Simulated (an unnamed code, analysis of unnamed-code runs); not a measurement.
# The vacancy V_Ga in Ga2O3 (R-3c) at charge 0, part 2 of 2

Aim: the structure, spin and electronic states of V_Ga in Ga2O3 (R-3c) with charge 0. The model is a cell of 80 host atoms with 1 Ga taken out.

unnamed code; plane-wave PAW DFT, PBE; relaxation and single points of a defect supercell.

So far: The structure; Relaxation, PBE.

### Step 3. Single point on the relaxed structure

Level of this step: plane-wave PAW DFT, PBE; single point of a neutral defect supercell on the structure relaxed with PBE; PAW set soft_1 (unnamed code).

This run also reports how far each state near the gap is spread, and the spin density at the nuclei.

File q0_M1.point/input.yaml:

```yaml
crystal:
  checkpoint: "../q0_M1.relax_smeared.run"
  host: checkpoint
basis:
  ecutwfc: 420
  xc_grid: 2
hamiltonian:
  xc: pbe
  pseudopotentials: { kind: paw, paw: { folder: soft_1 } }
kpoints:
  mp_grid: { grid: [1, 1, 1] }
magnetization:
  spin_polarized: true
  initial_magnetization: 1
  spin_locking: { lock_magnetization: hard }
scf:
  occupations: { method: fermi_dirac, width: 0.01 }
  max_iter: 80
output:
  forces: true
  eigenvalues: true
  charged_corrections:
    epsilon: [4.48, 4.48, 4.34]
    static_epsilon: [13.08, 13.08, 18.82]
    defect_position: [0.572079, 0.572079, 0.572079]
  eigenstates: { localisation: true }
  populations: true
  efg: {}
  band_densities: [{ bands: [v1, v1] }, { bands: [c1, c1] }]
  write_density: true
  write_potential: true
  volumetric_format: npy
checkpoint:
  read: "../q0_M1.relax_smeared.run"
  write: "../q0_M1.point.run"
  compress: false
  write_wavefunctions: false
  write_every: 100000
```

Launch:

```sh
$ dft run input.yaml --threads 4 --pin off --max-ram 11304MiB --backend cpu --events-out ev --progress --plain --runs-dir out
```

Numbers of over 12 decimals in the logs are rounded to 6 here.

The program printed:

```text
[...]
crystal.checkpoint: the structure is that of <dir>, a `relax` run, at its step 13: its result, under pbe at a charge of 0 e; 79 atoms read, 0 with a starting moment; crystal.structure_sha256 for this input is
[...]
Crystal: 79 atoms, lattice volume = 804.916 Å³
Basis set: ecut = 420 eV, 15679 PW (Γ), exchange–correlation on 150×150×150 points (8 copies of the dense FFT grid, shifted against one another)
Bands: 425, of which v1, the nominal top of the filled ones, is band 346 counted from 1 (345 counted from 0)
Symmetry: 1 space group operations
[...]
k-points: 1
[...]
Stability of the state it starts from, as read at its close in the collinear treatment: not read negative (Ritz values of 1 − χ₀K, real part plus size of imaginary part, from 0.89 to 1.2, by its mixing steps under no symmetry); [...]
Starting moments: Σ|m| = 1 μB on 79 of 79 sites; this step starts from the density that it was given
[...]
SCF iter   1: F=—  HF=-144526.115746 eV  |F-HF|=—  |Δ(HF+E_count)|=         —  Δρ=3.00e-7 (↑2.65e-7 ↓3.00e-7)  dr2=1.67e-9  dr2_m=2.75e-10  M=1.000 μB ∫|m|=2.895 μB  β_m=0.30  ethr=1.00e-12  ⟨swp⟩=3.0  Hψ=2094  notcnv=0
[...]
SCF iter   2: F=-144526.115746 eV  HF=-144526.115746 eV  |F-HF|=4.07e-10  |Δ(HF+E_count)|=  8.73e-11  Δρ=2.30e-7 (↑1.33e-7 ↓2.30e-7)  dr2=6.16e-10  dr2_m=1.42e-10  M=1.000 μB ∫|m|=2.895 μB  ethr=1.00e-12  ⟨swp⟩=5.0  Hψ=3599  notcnv=0
SCF 1 converged in 2 iterations: F = -144526.115746 eV  dr2 = 6.16e-10
[...]
SCF converged after 2 iterations
[...]
Magnetization: 1.0000 μB (346.0000 up, 345.0000 down)
Absolute magnetization: 2.9060 μB (∫|ρ↑−ρ↓|, with the PAW one-centre terms)
[...]
Per-site moments (μB) at R_I (Å): [(-7.599555264430141e-5, 0.804071), (-4.5944090335901214e-5, 0.803493), (-4.577630526282286e-5, 0.799428), [... 76 left out ...]
Free energy (F): -144526.115746 eV
[...]
Internal energy: -144526.114310 eV  (E = F + TS)
E sigma→0 (E₀):  -144526.115028 eV
Entropy (-TS):   -0.001436 eV (-0.018 meV/atom)
Fermi energy:    8.357943 (↑ 8.379955, ↓ 8.357829) eV
[...]
--- Forces (eV/Å), atoms counted from 1 ---
  atom   1  Ga     0.00019731     0.00036816     0.00098234
  atom   2  Ga    -0.00011269    -0.00151971    -0.00001649
  [... 8 atoms left out ...]
  atom  11  Ga    -0.00062610    -0.00020381    -0.00055065
  [... 9 atoms left out ...]
  atom  21  Ga    -0.00020681     0.00052884    -0.00009906
  [... 13 atoms left out ...]
  atom  35  O      0.00018236    -0.00033815    -0.00047131
  [... 3 atoms left out ...]
  atom  39  O     -0.00045034     0.00134919     0.00086785
  [... 1 atom left out ...]
  atom  41  Ga    -0.00008305    -0.00028336    -0.00041743
  [... 15 atoms left out ...]
  atom  57  O      0.00082653    -0.00011671    -0.00079640
  [... 2 atoms left out ...]
  atom  60  O     -0.00015580    -0.00034670    -0.00010697
  [... 5 atoms left out ...]
  atom  66  O     -0.00137627    -0.00029465    -0.00009440
  [... 1 atom left out ...]
  atom  68  O     -0.00060809    -0.00044411     0.00024206
  [... 4 atoms left out ...]
  atom  73  Ga    -0.00073881     0.00019361     0.00012296
  [... 6 atoms left out ...]
  max |Σ_I F_I| component: 2.63e-6 eV/Å
--- PAW observables at the nuclei: V_zz in 10²¹ V/m², potentials from the cell's mean, atoms counted from 1 ---
  [... 20 lines on atoms farther from the defect left out ...]
  atom  11  Ga V_zz =    -2.675614   η = 0.8198   by run symmetry: allowed
            electrostatic potential = -4133.707611 V   contact ρ = 191495.657526 e/Å³   contact ρ_s (e/Å³): all electrons +0.164568, valence +0.163066
  [... 18 lines on atoms farther from the defect left out ...]
  atom  21  Ga V_zz =    +2.291998   η = 0.5760   by run symmetry: allowed
[...]
atom  35  O  V_zz =    -6.729956   η = 0.9529   by run symmetry: allowed
[...]
atom  39  O  V_zz =    -5.815996   η = 0.7647   by run symmetry: allowed
[...]
atom  41  Ga V_zz =    +2.456241   η = 0.9879   by run symmetry: allowed
[...]
atom  57  O  V_zz =    +9.238696   η = 0.7296   by run symmetry: allowed
[...]
atom  60  O  V_zz =    -5.571294   η = 0.7134   by run symmetry: allowed
[...]
atom  66  O  V_zz =    +8.146817   η = 0.8323   by run symmetry: allowed
[...]
atom  68  O  V_zz =    +3.077424   η = 0.4593   by run symmetry: allowed
[...]
atom  73  Ga V_zz =    +1.300128   η = 0.4845   by run symmetry: allowed
[...]
--- Band table (eV) ---
[...]
--- Löwdin populations: 79 sites ---
  site symbol       q [e]    m [muB]
     0     Ga     11.9477    -0.0006
     1     Ga     11.9525    -0.0005
  [... 8 atoms left out ...]
    10     Ga     11.9359     0.0070
  [... 9 atoms left out ...]
    20     Ga     11.9369    -0.0148
  [... 13 atoms left out ...]
    34      O      6.5152     0.4427
  [... 3 atoms left out ...]
    38      O      6.6329     0.0938
  [... 1 atom left out ...]
    40     Ga     11.9369    -0.0072
  [... 15 atoms left out ...]
    56      O      6.4784    -0.5257
  [... 2 atoms left out ...]
    59      O      6.6273    -0.0958
  [... 5 atoms left out ...]
    65      O      6.4976     0.4892
  [... 1 atom left out ...]
    67      O      6.5726     0.2797
  [... 4 atoms left out ...]
    72     Ga     11.9453    -0.0056
  [... 6 atoms left out ...]
  spilling = 0.002392 (of n_electrons = 691.000000)
--- Band densities, each state counted as filled ---
  window                                       electrons  max residual (eV)  cut levels
  bands: [v1, v1]                    1.000000 + 1.000000             1.1e-7           0
  bands: [c1, c1]                    1.000000 + 1.000000             1.0e-5           0
```

It took 28 s on 4 threads of Arm Neoverse V1, shared host; peak memory 2 GiB; 1.8 min of CPU time.

From eigenstates.tsv, first k-point; energies on the run's zero. The participation number counts the atoms that a state is spread over, of 79; bands count from 0.

```csv
spin,band,energy (eV),occupation,participation,largest share on,share
down,339,8.064,1.00,34.7,O78,0.06
down,340,8.098,1.00,27.3,O74,0.11
down,341,8.109,1.00,28.4,O76,0.10
down,342,8.151,1.00,18.4,O60,0.17
down,343,8.203,1.00,16.6,O60,0.14
down,344,8.315,0.99,5.9,O39,0.38
down,345,8.401,0.01,9.4,O68,0.24
down,346,8.563,0.00,5.7,O66,0.29
down,347,10.782,0.00,75.7,Ga3,0.02
down,348,13.764,0.00,66.0,Ga2,0.03
down,349,13.826,0.00,62.1,Ga43,0.03
up,340,8.042,1.00,36.8,O56,0.06
up,341,8.059,1.00,34.2,O76,0.07
up,342,8.086,1.00,25.2,O75,0.12
up,343,8.092,1.00,27.6,O74,0.09
up,344,8.163,1.00,9.4,O39,0.30
up,345,8.277,1.00,6.5,O60,0.36
up,346,8.483,0.00,4.0,O57,0.46
up,347,10.769,0.00,75.7,Ga3,0.02
up,348,13.751,0.00,66.3,Ga2,0.03
up,349,13.814,0.00,62.3,Ga23,0.03
up,350,14.245,0.00,49.2,Ga53,0.04
```

Under PBE at the zone centre alone, the highest filled state is spin down, spread over 6 of 79 atoms, and the lowest empty one, 0.09 eV above it, is spin down, spread over 9 of 79 atoms.

Valence electrons by atom (Löwdin), nearest atoms first, with the excess over far atoms of the same element, which can also hold differences between inequivalent host sites (the log counts sites from 0):

```csv
atom,distance from the centre (Å),electrons,excess
O35,2.14,6.515,-0.144
O66,2.15,6.498,-0.161
O57,2.17,6.478,-0.180
O60,2.22,6.627,-0.032
O39,2.23,6.633,-0.026
O68,2.24,6.573,-0.086
Ga73,2.70,11.945,-0.008
Ga41,2.89,11.937,-0.017
```

The largest moments in the atoms' spheres: O57 -0.43, O66 0.41, O35 0.37, O68 0.23, O7 0.14, O5 -0.13 μB.

Spin density in the ac plane at fractional y = 0.572, through the centre, with atoms of Ga and O within 0.45 Å of it.

Ten even steps from '0' (0.00 e/Å³) to '9' (0.23 e/Å³), each cell a mean:
```
000000000000000000000000000000
000000000000000000000000000000
000000000000000000000000000000
000000000000000000000000000000
000000000000000000000000000000
000000000000000000000000000000
000000000000000000000000000000
000000000000000000000000000000
000000000000000000000000000000
000000000000000000000000000000
000000000000000000000000000000
000000000000000000000000000000
000000000000000000000000000000
000000000000000000123100000000
000000000000000000039920000000
000000000000000000015930000000
000000000000000000000013100000
000000000000000000000002100000
000000000000000000000000000000
000000000000000000000000000000
000000000000000000000000000000
000000000000000000000000000000
000000000000000000000000000000
000000000000000000000000000000
```
Columns run along a (10.8 Å), rows up along c (10.8 Å). Atoms in or near the plane, at fractional coordinates: Ga at (0.07, 0.07), O at (0.22, 0.38), O at (0.48, 0.28), Ga at (0.07, 0.57), O at (0.22, 0.88), Ga at (0.57, 0.07), O at (0.74, 0.36), O at (0.97, 0.28), O at (0.72, 0.87), O at (0.97, 0.78).

Electrostatic potential energy in the ac plane at fractional y = 0.572, through the centre, with atoms of Ga and O within 0.45 Å of it. With pseudopotentials it is smooth inside the atoms' cores, unlike the true potential.

Ten even steps from '_' (-20 eV) to '@' (21 eV), each cell a mean:
```
####**++==++**##########%%%%%%####++++==++**##########%%%%%%
%%%%####++==++##############%%%%%%####++==**##############%%
%%%%%%##++____==####********##%%%%%%##++____==######**######
**##%%####..____++####****--::++##%%####..____++######**==::
__++####****--::++########==____++####****--::++########==__
..::####**++++++####%%%%%%##++--++##**++==++**####%%%%####--
****####**++====**####%%%%%%%%%%######++======**##%%%%######
++++**####**++==++**##%%%%%%%%%%%%%%%%##++====++########**++
##%%**++**##******####%%%%%%%%%%%%%%%%%%##**++**########**==
%%@@@@%%++**##**######%%%%%%%%%%%%%%%%%%%%##########%%####++
++@@@@@@##++########%%%%%%%%%%%%%%%%%%%%%%%%######%%%%%%##**
**++##%%**==**######%%%%%%%%%%%%%%%%%%%%%%%%%%####%%%%%%%%##
####++++==++**##########%%%%%%%%%%%%%%%%%%%%%%########%%%%%%
%%%%####**==**############%%%%%%%%%%%%%%####%%############%%
%%%%%%##++____==######**######%%%%%%%%##--::++####******####
++##%%####::____++######**==::++##%%####--____==######**--::
__==####****--::++########==____==######**::__::########--__
__::**##**++++++**##%%######--..::**##**++++++++####%%####--
****####**======++############****####**++====**############
++++**####**++==++**######**++++++**####**++++++**######**++
##%%**++**##********######**==**##**++**##******########**==
##@@@@%%++**################++##@@@@%%++**##########%%####++
++%%@@@@##++########%%%%%%##**++@@@@@@##++########%%%%%%##**
**++##%%##==**######%%%%%%%%##**++##%%##==**######%%%%%%%%##
```
Columns run along a (10.8 Å; values clipped at the 3rd and 97th percentile), rows up along c (10.8 Å). Atoms in or near the plane, at fractional coordinates: Ga at (0.07, 0.07), O at (0.22, 0.38), O at (0.48, 0.28), Ga at (0.07, 0.57), O at (0.22, 0.88), Ga at (0.57, 0.07), O at (0.74, 0.36), O at (0.97, 0.28), O at (0.72, 0.87), O at (0.97, 0.78).

Valence density in the ac plane at fractional y = 0.572, through the centre, with atoms of Ga and O within 0.45 Å of it. It is the smooth field of the valence electrons, not physical close to the nuclei.

Ten steps, logarithmic in the rise over the least value, from '_' (0 e/Å³) to '@' (29 e/Å³), each cell a mean:
```
____..::::....____________________..::::::..________________
______..----::..______....__________..----::..______________
______..--++++--..____..::::::..____..--++++--..____....::..
--..____::==++++--..__..::--==--..____::==++++--..__..::--==
++--..__..::--==--..____..--====--......::--==--..____..--++
====::......::::::..______..------::......::::....______::--
::::::............____________............::....__________..
..................____________________....::::..__________..
--++==......::::....____________________..::::....________..
++@@@@**::..::::::..______________________..::::..________..
::##@@%%==....::::..________________________......________..
..::++++--..........________________________________________
____..::::....______________________________________________
______..----::..______________________........______________
______..--++++--..____....::....______..--==--..____....::..
--..____::==++++--..__..::--==--..____..--++++--..__..::--==
++--..__..::--==--..____..--++++--..__..::======::..__..--++
====::......::::::..______::--====::......::::::::..____::--
::::::............__________..::::::..............________..
..::..............__________....................__________..
--++==::....::::....________..--++==......::::..__________..
==%%@@**::..::::::..________..==%%@@**::..::::::..________..
::##@@%%==......::..________..::##@@%%==..........________..
__::==++--..........____________::++**==..........__________
```
Columns run along a (10.8 Å), rows up along c (10.8 Å). Atoms in or near the plane, at fractional coordinates: Ga at (0.07, 0.07), O at (0.22, 0.38), O at (0.48, 0.28), Ga at (0.07, 0.57), O at (0.22, 0.88), Ga at (0.57, 0.07), O at (0.74, 0.36), O at (0.97, 0.28), O at (0.72, 0.87), O at (0.97, 0.78).

From the caveats of place-levels on the PBE run of this state at the zone centre alone, each cut to its opening words:

- charge 0 (1 μB): its only k-point is the zone centre, where a defect's energies can be off by tenths of an eV or more
- charge 0 (1 μB): its displacements don't fall off away from the defect: farther atoms stand 0.022 Å off the host's places

### Step 4. Summary of results

```yaml
charge: 0
total_moment: 1.00 μB, locked in the input
energy_over_the_lowest_state_of_this_charge_uncorrected: 0.08 eV
energy_gained_in_the_first_finished_relaxation_of_this_state_as_set_up: 2.32 eV, from the randomly displaced start
largest_displacement_from_the_ideal_sites: 0.23 Å
atoms_nearest_to_the_centre: O 2.14, O 2.15, O 2.17, O 2.22, O 2.23, O 2.24 Å
highest_filled_state_at_the_first_k_point: spin down, spread over 6 of 79 atoms
lowest_empty_state_at_the_first_k_point: 0.09 eV above it, spin down, spread over 9 of 79 atoms
largest_moment_in_an_atom_s_sphere: -0.43 μB on O57; 1 other comes within a tenth of that
```

In words: With three holes on this vacancy, spin 3/2 (3 μB) is the likely ground state, so this state at a lower moment may be an excited one. place-levels (PBE) holds charge 0 at 3 μB (lowest) and 1 μB (0.08 eV over the lowest), and puts (0/−1) at 0.38 eV above the valence top, with a gap of 2.40 eV. At charge 0 the cell relaxes by 2.32 eV from its start (a figure that depends in part on that start) in its first finished relaxation; after the last one (PBE) atoms stand up to 0.23 Å from the ideal sites; at the first k-point the highest filled state is spread over 6 of 79 atoms and the lowest empty one lies 0.09 eV above it. Another run of this charge, with another spin or start, lies 0.08 eV lower under PBE at the zone centre alone, a margin that sampling or further relaxation can turn. The energy fell by 2.318 eV from the randomly displaced start; against the sites as typed, O57 ends farthest off, by 0.23 Å, once the mean shift is taken out. Keep in mind: sampling at the zone centre alone can move energies of charged and open-shell states by tenths of an eV or more in cells of this size; PBE makes the gap too small and tends to spread out bound carriers.

[Logs are printed without paths, hosts, clocks, repeated set-up lines and the standing remarks that a program may print on its own settings, such as how far it seeks lower states.]

[Hosts, paths, dates, database ids (printed as entryN), source tags and the programs' standing remarks are cut or masked in the printed files.]

[A defect's name tells the site on which it was built; relaxed atoms can leave that site.]

[For some hosts the program warned that the k-mesh of the response run may be too coarse for force constants and the static dielectric constant; such warnings are not shown here.]
